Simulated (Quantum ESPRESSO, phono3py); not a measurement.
## SrCl2 (Fm-3m): thermal conductivity from displaced supercells

How well does the lattice of SrCl2 conduct heat, and how do the transport settings change the answer?

What experiment has found for this phase:
- thermal conductivity 2.3 W/m/K near room temperature (given in “Predicting the lattice thermal conductivity of solids by solving the Boltzmann transport equation: AFLOW - AAPL an automated, accurate and efficient framework”, 2017, arXiv:1611.05481)

Program: Quantum ESPRESSO 7.5 and phono3py 4.10.0. Level of theory: DFT PBE, scalar-relativistic, plane waves, GBRV ultrasoft pseudopotentials, in the first sound run; inputs show where later runs differ. Results are calculated unless marked as measured.

## (1) The structure

It takes space group Fm-3m (No. 225, cubic). The conventional cell has a = 6.977 Å, b = 6.977 Å, c = 6.977 Å, α = 90.00°, β = 90.00°, γ = 90.00°. Nearest to Sr lie 8 Cl at 3.02 Å. Nearest to Cl lie 4 Sr at 3.02 Å. Farther neighbours and most contacts between anions are not listed.

## (2) Probe on a coarse mesh

A cheap single point shows whether the cell is a metal or an insulator and how far it is from rest; that sets the k-mesh and the occupations of what follows.

File probe.in:

```
&CONTROL
  calculation = 'scf'
  prefix      = 'x'
  outdir      = './tmp'
  pseudo_dir  = './pseudo'
  tprnfor     = .true.
  tstress     = .true.
  verbosity   = 'high'
/
&SYSTEM
  ibrav       = 0
  nat         = 3
  ntyp        = 2
  ecutwfc     = 40.0
  ecutrho     = 240.0
  occupations = 'smearing'
  smearing    = 'gaussian'
  degauss     = 0.01
/
&ELECTRONS
  conv_thr         = 1.0d-07
  mixing_beta      = 0.7
  electron_maxstep = 100
/
ATOMIC_SPECIES
 Sr     87.6200  Sr.upf
 Cl     35.4500  Cl.upf
CELL_PARAMETERS angstrom
     0.000000000    3.488350000    3.488350000
     3.488350000    0.000000000    3.488350000
     3.488350000    3.488350000    0.000000000
ATOMIC_POSITIONS crystal
 Sr     0.000000000   0.000000000   0.000000000
 Cl     0.250000000   0.250000000   0.250000000
 Cl     0.750000000   0.750000000   0.750000000
K_POINTS automatic
 4 4 4 0 0 0
```

Started as:

```
$ OMP_NUM_THREADS=1 mpirun -n 8 pw.x -nk 8 -in probe.in > probe.out
```

What it wrote:

```text
Program PWSCF v.7.5

     This program is part of the open-source Quantum ESPRESSO suite
     for quantum simulation of materials; please cite
         "P. Giannozzi et al., J. Phys.:Condens. Matter 21 395502 (2009);
         "P. Giannozzi et al., J. Phys.:Condens. Matter 29 465901 (2017);
         "P. Giannozzi et al., J. Chem. Phys. 152 154105 (2020);
     in publications or presentations arising from this work. More details at

     Message from routine setup:
     using ibrav=0 with symmetry is DISCOURAGED, use correct ibrav instead

     G-vector sticks info
     --------------------
     sticks:   dense  smooth     PW     G-vecs:    dense   smooth      PW
     Sum        1417     955    283                35845    19603    3119

     Using Slab Decomposition

     bravais-lattice index     =            0
     lattice parameter (alat)  =       9.3225  a.u.
     unit-cell volume          =     572.9105 (a.u.)^3
     number of atoms/cell      =            3
     number of atomic types    =            2
     number of electrons       =        24.00
     number of Kohn-Sham states=           16
     kinetic-energy cutoff     =      40.0000  Ry
     charge density cutoff     =     240.0000  Ry
     scf convergence threshold =      1.0E-07
     mixing beta               =       0.7000
     number of iterations used =            8  plain     mixing
     Exchange-correlation=  SLA  PW   PBX  PBC
                           (   1   4   3   4   0   0   0)

     celldm(1)=   9.322533  celldm(2)=   0.000000  celldm(3)=   0.000000
     celldm(4)=   0.000000  celldm(5)=   0.000000  celldm(6)=   0.000000

     crystal axes: (cart. coord. in units of alat)
               a(1) = (   0.000000   0.707107   0.707107 )
               a(2) = (   0.707107   0.000000   0.707107 )
               a(3) = (   0.707107   0.707107   0.000000 )

     reciprocal axes: (cart. coord. in units 2 pi/alat)
               b(1) = ( -0.707107  0.707107  0.707107 )
               b(2) = (  0.707107 -0.707107  0.707107 )
               b(3) = (  0.707107  0.707107 -0.707107 )

     PseudoPot. # 1 for Sr read from file:
     ./pseudo/Sr.upf
     Pseudo is Ultrasoft + core correction, Zval = 10.0
     Using radial grid of  883 points,  6 beta functions with:
                l(1) =   0
                l(2) =   0
                l(3) =   1
                l(4) =   1
                l(5) =   2
                l(6) =   2
     Q(r) pseudized with  6 coefficients,  rinner =    1.400   1.400   1.400
                                                       1.400   1.400

     PseudoPot. # 2 for Cl read from file:
     ./pseudo/Cl.upf
     Pseudo is Ultrasoft + core correction, Zval =  7.0
     Using radial grid of  909 points,  6 beta functions with:
                l(1) =   0
                l(2) =   0
                l(3) =   1
                l(4) =   1
                l(5) =   2
                l(6) =   2
     Q(r) pseudized with  8 coefficients,  rinner =    1.300   1.300   1.300
                                                       1.300   1.300

     atomic species   valence    mass     pseudopotential
     Sr               10.00    87.62000     Sr( 1.00)
     Cl                7.00    35.45000     Cl( 1.00)

     48 Sym. Ops., with inversion, found

                                    s                        frac. trans.

      isym =  1     identity

 cryst.   s( 1) = (     1          0          0      )
                  (     0          1          0      )
                  (     0          0          1      )

 cart.    s( 1) = (  1.0000000 -0.0000000  0.0000000 )
                  ( -0.0000000  1.0000000  0.0000000 )
                  ( -0.0000000  0.0000000  1.0000000 )

      isym =  2     180 deg rotation - cart. axis [0,0,1]

 cryst.   s( 2) = (     0          1         -1      )
                  (     1          0         -1      )
                  (     0          0         -1      )

 cart.    s( 2) = ( -1.0000000  0.0000000  0.0000000 )
                  (  0.0000000 -1.0000000  0.0000000 )
                  (  0.0000000 -0.0000000  1.0000000 )

      isym =  3     180 deg rotation - cart. axis [0,1,0]

 cryst.   s( 3) = (     0         -1          1      )
                  (     0         -1          0      )
                  (     1         -1          0      )

 cart.    s( 3) = ( -1.0000000 -0.0000000 -0.0000000 )
                  (  0.0000000  1.0000000 -0.0000000 )
                  (  0.0000000  0.0000000 -1.0000000 )

      isym =  4     180 deg rotation - cart. axis [1,0,0]

 cryst.   s( 4) = (    -1          0          0      )
                  (    -1          0          1      )
                  (    -1          1          0      )

 cart.    s( 4) = (  1.0000000  0.0000000 -0.0000000 )
                  ( -0.0000000 -1.0000000 -0.0000000 )
                  ( -0.0000000 -0.0000000 -1.0000000 )

      isym =  5     180 deg rotation - cart. axis [1,1,0]

 cryst.   s( 5) = (    -1          0          1      )
[...]
cart.    s( 5) = ( -0.0000000  1.0000000 -0.0000000 )
[...]
isym =  6     180 deg rotation - cart. axis [1,-1,0]

 cryst.   s( 6) = (     0         -1          0      )
[...]
cart.    s( 6) = (  0.0000000 -1.0000000 -0.0000000 )
[...]
isym =  7      90 deg rotation - cart. axis [0,0,-1]

 cryst.   s( 7) = (     0          1          0      )
[...]
cart.    s( 7) = (  0.0000000  1.0000000  0.0000000 )
[...]
isym =  8      90 deg rotation - cart. axis [0,0,1]

 cryst.   s( 8) = (     1          0         -1      )
[...]
cart.    s( 8) = ( -0.0000000 -1.0000000  0.0000000 )
[...]
isym =  9     180 deg rotation - cart. axis [1,0,1]

 cryst.   s( 9) = (    -1          1          0      )
[...]
cart.    s( 9) = (  0.0000000  0.0000000  1.0000000 )
[...]
isym = 10     180 deg rotation - cart. axis [-1,0,1]

 cryst.   s(10) = (     0          0         -1      )
[...]
cart.    s(10) = ( -0.0000000  0.0000000 -1.0000000 )
[...]
isym = 11      90 deg rotation - cart. axis [0,1,0]

 cryst.   s(11) = (     0          0          1      )
[...]
cart.    s(11) = ( -0.0000000 -0.0000000  1.0000000 )
[...]
isym = 12      90 deg rotation - cart. axis [0,-1,0]

 cryst.   s(12) = (     1         -1          0      )
[...]
End of self-consistent calculation

          k = 0.0000 0.0000 0.0000 (  2445 PWs)   bands (ev):

   -29.6691 -11.6641 -11.6641 -11.6641 -10.1389  -9.2916   1.0440   1.0440
     1.0440   2.8261   2.8261   2.8261   8.5039   9.2685   9.2685  12.4963

     occupation numbers
     1.0000   1.0000   1.0000   1.0000   1.0000   1.0000   1.0000   1.0000
     1.0000   1.0000   1.0000   1.0000   0.0000   0.0000   0.0000   0.0000

          k = 0.1768 0.1768-0.1768 (  2451 PWs)   bands (ev):

   -29.6675 -11.8304 -11.6711 -11.6711  -9.8597  -9.3894   1.2603   1.2603
     1.4085   2.2433   2.5229   2.5229   9.6140   9.6568   9.6568  10.9412

     occupation numbers
     1.0000   1.0000   1.0000   1.0000   1.0000   1.0000   1.0000   1.0000
     1.0000   1.0000   1.0000   1.0000   0.0000   0.0000   0.0000   0.0000

          k =-0.3536-0.3536 0.3536 (  2452 PWs)   bands (ev):

   -29.6659 -11.9544 -11.6780 -11.6780  -9.7411  -9.3564   1.6046   1.6046
     1.6700   1.8468   2.1173   2.1173   9.8909   9.8909  10.6912  11.0084

     occupation numbers
     1.0000   1.0000   1.0000   1.0000   1.0000   1.0000   1.0000   1.0000
     1.0000   1.0000   1.0000   1.0000   0.0000   0.0000   0.0000   0.0000

          k = 0.3536 0.0000 0.0000 (  2429 PWs)   bands (ev):

   -29.6669 -11.8683 -11.6807 -11.6807  -9.7381  -9.4474   1.1432   1.1432
     1.4426   1.9680   2.8338   2.8338   9.2224   9.8305   9.9534  11.6451

     occupation numbers
     1.0000   1.0000   1.0000   1.0000   1.0000   1.0000   1.0000   1.0000
     1.0000   1.0000   1.0000   1.0000   0.0000   0.0000   0.0000   0.0000

          k =-0.1768-0.5303 0.5303 (  2437 PWs)   bands (ev):

[...]
occupation numbers
[...]
k = 0.0000-0.3536 0.3536 (  2437 PWs)   bands (ev):

[...]
occupation numbers
[...]
k =-0.7071 0.0000 0.0000 (  2450 PWs)   bands (ev):

   -29.6648 -12.0176 -11.6974 -11.6974  -9.5928  -9.3733   0.4145   1.2901
     1.2901   2.7644   2.7644   3.1600   8.6727  10.2143  10.7954  11.1790

     occupation numbers
     1.0000   1.0000   1.0000   1.0000   1.0000   1.0000   1.0000   1.0000
     1.0000   1.0000   1.0000   1.0000   0.0000   0.0000   0.0000   0.0000

          k =-0.7071 0.3536 0.0000 (  2468 PWs)   bands (ev):

   -29.6648 -11.8671 -11.8671 -11.6977  -9.4735  -9.4735   0.7012   0.9420
     1.9547   1.9547   2.8522   3.0584   9.3968  10.1832  10.3931  10.3931

     occupation numbers
     1.0000   1.0000   1.0000   1.0000   1.0000   1.0000   1.0000   1.0000
     1.0000   1.0000   1.0000   1.0000   0.0000   0.0000   0.0000   0.0000

     the Fermi energy is     5.4407 ev

!    total energy              =    -137.27955169 Ry
     estimated scf accuracy    <          1.1E-10 Ry
     smearing contrib. (-TS)   =      -0.00000000 Ry
     internal energy E=F+TS    =    -137.27955169 Ry

     The total energy is F=E-TS. E is the sum of the following terms:
     one-electron contribution =     -29.30237660 Ry
     hartree contribution      =      23.31041474 Ry
     xc contribution           =     -37.29990217 Ry
     ewald contribution        =     -93.98768766 Ry

     convergence has been achieved in   8 iterations

     negative rho (up, down):  9.410E-02 0.000E+00

     Forces acting on atoms (cartesian axes, Ry/au):

     atom    1 type  1   force =    -0.00000000    0.00000000   -0.00000000
     atom    2 type  2   force =    -0.00000000   -0.00000000    0.00000000
     atom    3 type  2   force =     0.00000000   -0.00000000    0.00000000
     The non-local contrib.  to forces
     atom    1 type  1   force =    -0.00000000   -0.00000000    0.00000000
     atom    2 type  2   force =     0.00000000    0.00000000    0.00000000
     atom    3 type  2   force =     0.00000000    0.00000000    0.00000000
     The ionic contribution  to forces
     atom    1 type  1   force =    -0.00000000   -0.00000000   -0.00000000
     atom    2 type  2   force =    -0.00000000    0.00000000   -0.00000000
     atom    3 type  2   force =     0.00000000   -0.00000000   -0.00000000
     The local contribution  to forces
     atom    1 type  1   force =    -0.00000000    0.00000000    0.00000000
     atom    2 type  2   force =     0.00000000    0.00000000    0.00000000
     atom    3 type  2   force =     0.00000000    0.00000000    0.00000000
     The core correction contribution to forces
     atom    1 type  1   force =    -0.00000000    0.00000000    0.00000000
     atom    2 type  2   force =     0.00000000   -0.00000000    0.00000000
     atom    3 type  2   force =    -0.00000000   -0.00000000   -0.00000000
     The Hubbard contrib.    to forces
     atom    1 type  1   force =     0.00000000    0.00000000    0.00000000
     atom    2 type  2   force =     0.00000000    0.00000000    0.00000000
     atom    3 type  2   force =     0.00000000    0.00000000    0.00000000
     The SCF correction term to forces
     atom    1 type  1   force =    -0.00000000    0.00000000    0.00000000
     atom    2 type  2   force =     0.00000000   -0.00000000   -0.00000000
     atom    3 type  2   force =    -0.00000000   -0.00000000   -0.00000000

     Total force =     0.000000     Total SCF correction =     0.000000

     Computing stress (Cartesian axis) and pressure

     negative rho (up, down):  9.410E-02 0.000E+00
          total   stress  (Ry/bohr**3)                   (kbar)     P=        9.62
   0.00006539   0.00000000   0.00000000            9.62        0.00        0.00
   0.00000000   0.00006539   0.00000000            0.00        9.62        0.00
   0.00000000   0.00000000   0.00006539            0.00        0.00        9.62

     kinetic stress (kbar)   7408.31     -0.00     -0.00
                               -0.00   7408.31     -0.00
                               -0.00     -0.00   7408.31

     local   stress (kbar)  -5770.71      0.00      0.00
                                0.00  -5770.71      0.00
                                0.00      0.00  -5770.71

     nonloc. stress (kbar)   6660.19      0.00      0.00
                                0.00   6660.19      0.00
                                0.00      0.00   6660.19

     hartree stress (kbar)   1995.12     -0.00      0.00
                               -0.00   1995.12     -0.00
                                0.00     -0.00   1995.12

     exc-cor stress (kbar)   2261.07      0.00     -0.00
                                0.00   2261.07     -0.00
                               -0.00     -0.00   2261.07

     corecor stress (kbar)  -4500.02     -0.00      0.00
                               -0.00  -4500.02     -0.00
                                0.00     -0.00  -4500.02

     ewald   stress (kbar)  -8044.34      0.00      0.00
                                0.00  -8044.34      0.00
                                0.00      0.00  -8044.34

     hubbard stress (kbar)      0.00      0.00      0.00
                                0.00      0.00      0.00
                                0.00      0.00      0.00

     DFT-D   stress (kbar)      0.00      0.00      0.00
[...]
XDM     stress (kbar)      0.00      0.00      0.00
[...]
dft-nl  stress (kbar)      0.00      0.00      0.00
                                0.00      0.00      0.00
                                0.00      0.00      0.00

     TS-vdW  stress (kbar)      0.00      0.00      0.00
                                0.00      0.00      0.00
                                0.00      0.00      0.00

     MDB     stress (kbar)      0.00      0.00      0.00
                                0.00      0.00      0.00
                                0.00      0.00      0.00

     3D-RISM stress (kbar)      0.00      0.00      0.00
                                0.00      0.00      0.00
                                0.00      0.00      0.00

     Writing all to output data dir ./tmp/x.save/ :
     XML data file, charge density, pseudopotentials, collected wavefunctions

   JOB DONE.
```

Elapsed: 2.8 s, on 8 MPI ranks of Arm Neoverse V2, shared host.

A gap read on the k-mesh alone can miss the band edges.

Numbers from this step:

* volume per atom: 28.30 Å³
* pressure: 0.9620 GPa
* gap on the k-mesh: 5.344 eV

The start is under 0.96 GPa at this level and looks like an insulator or semiconductor on this mesh.

(Part 1 of 11 ends here.)

[Logs are printed without paths, hosts, clocks, repeated set-up lines and the standing remarks that a program may print on its own settings, such as how far it seeks lower states.]

[Hosts, paths, dates, database ids (printed as entryN), source tags and the programs' standing remarks are cut or masked in the printed files.]

[A step with changed settings may run another functional than the one named; its input shows which.]

[Of the runs on displaced cells, only some may be shown.]
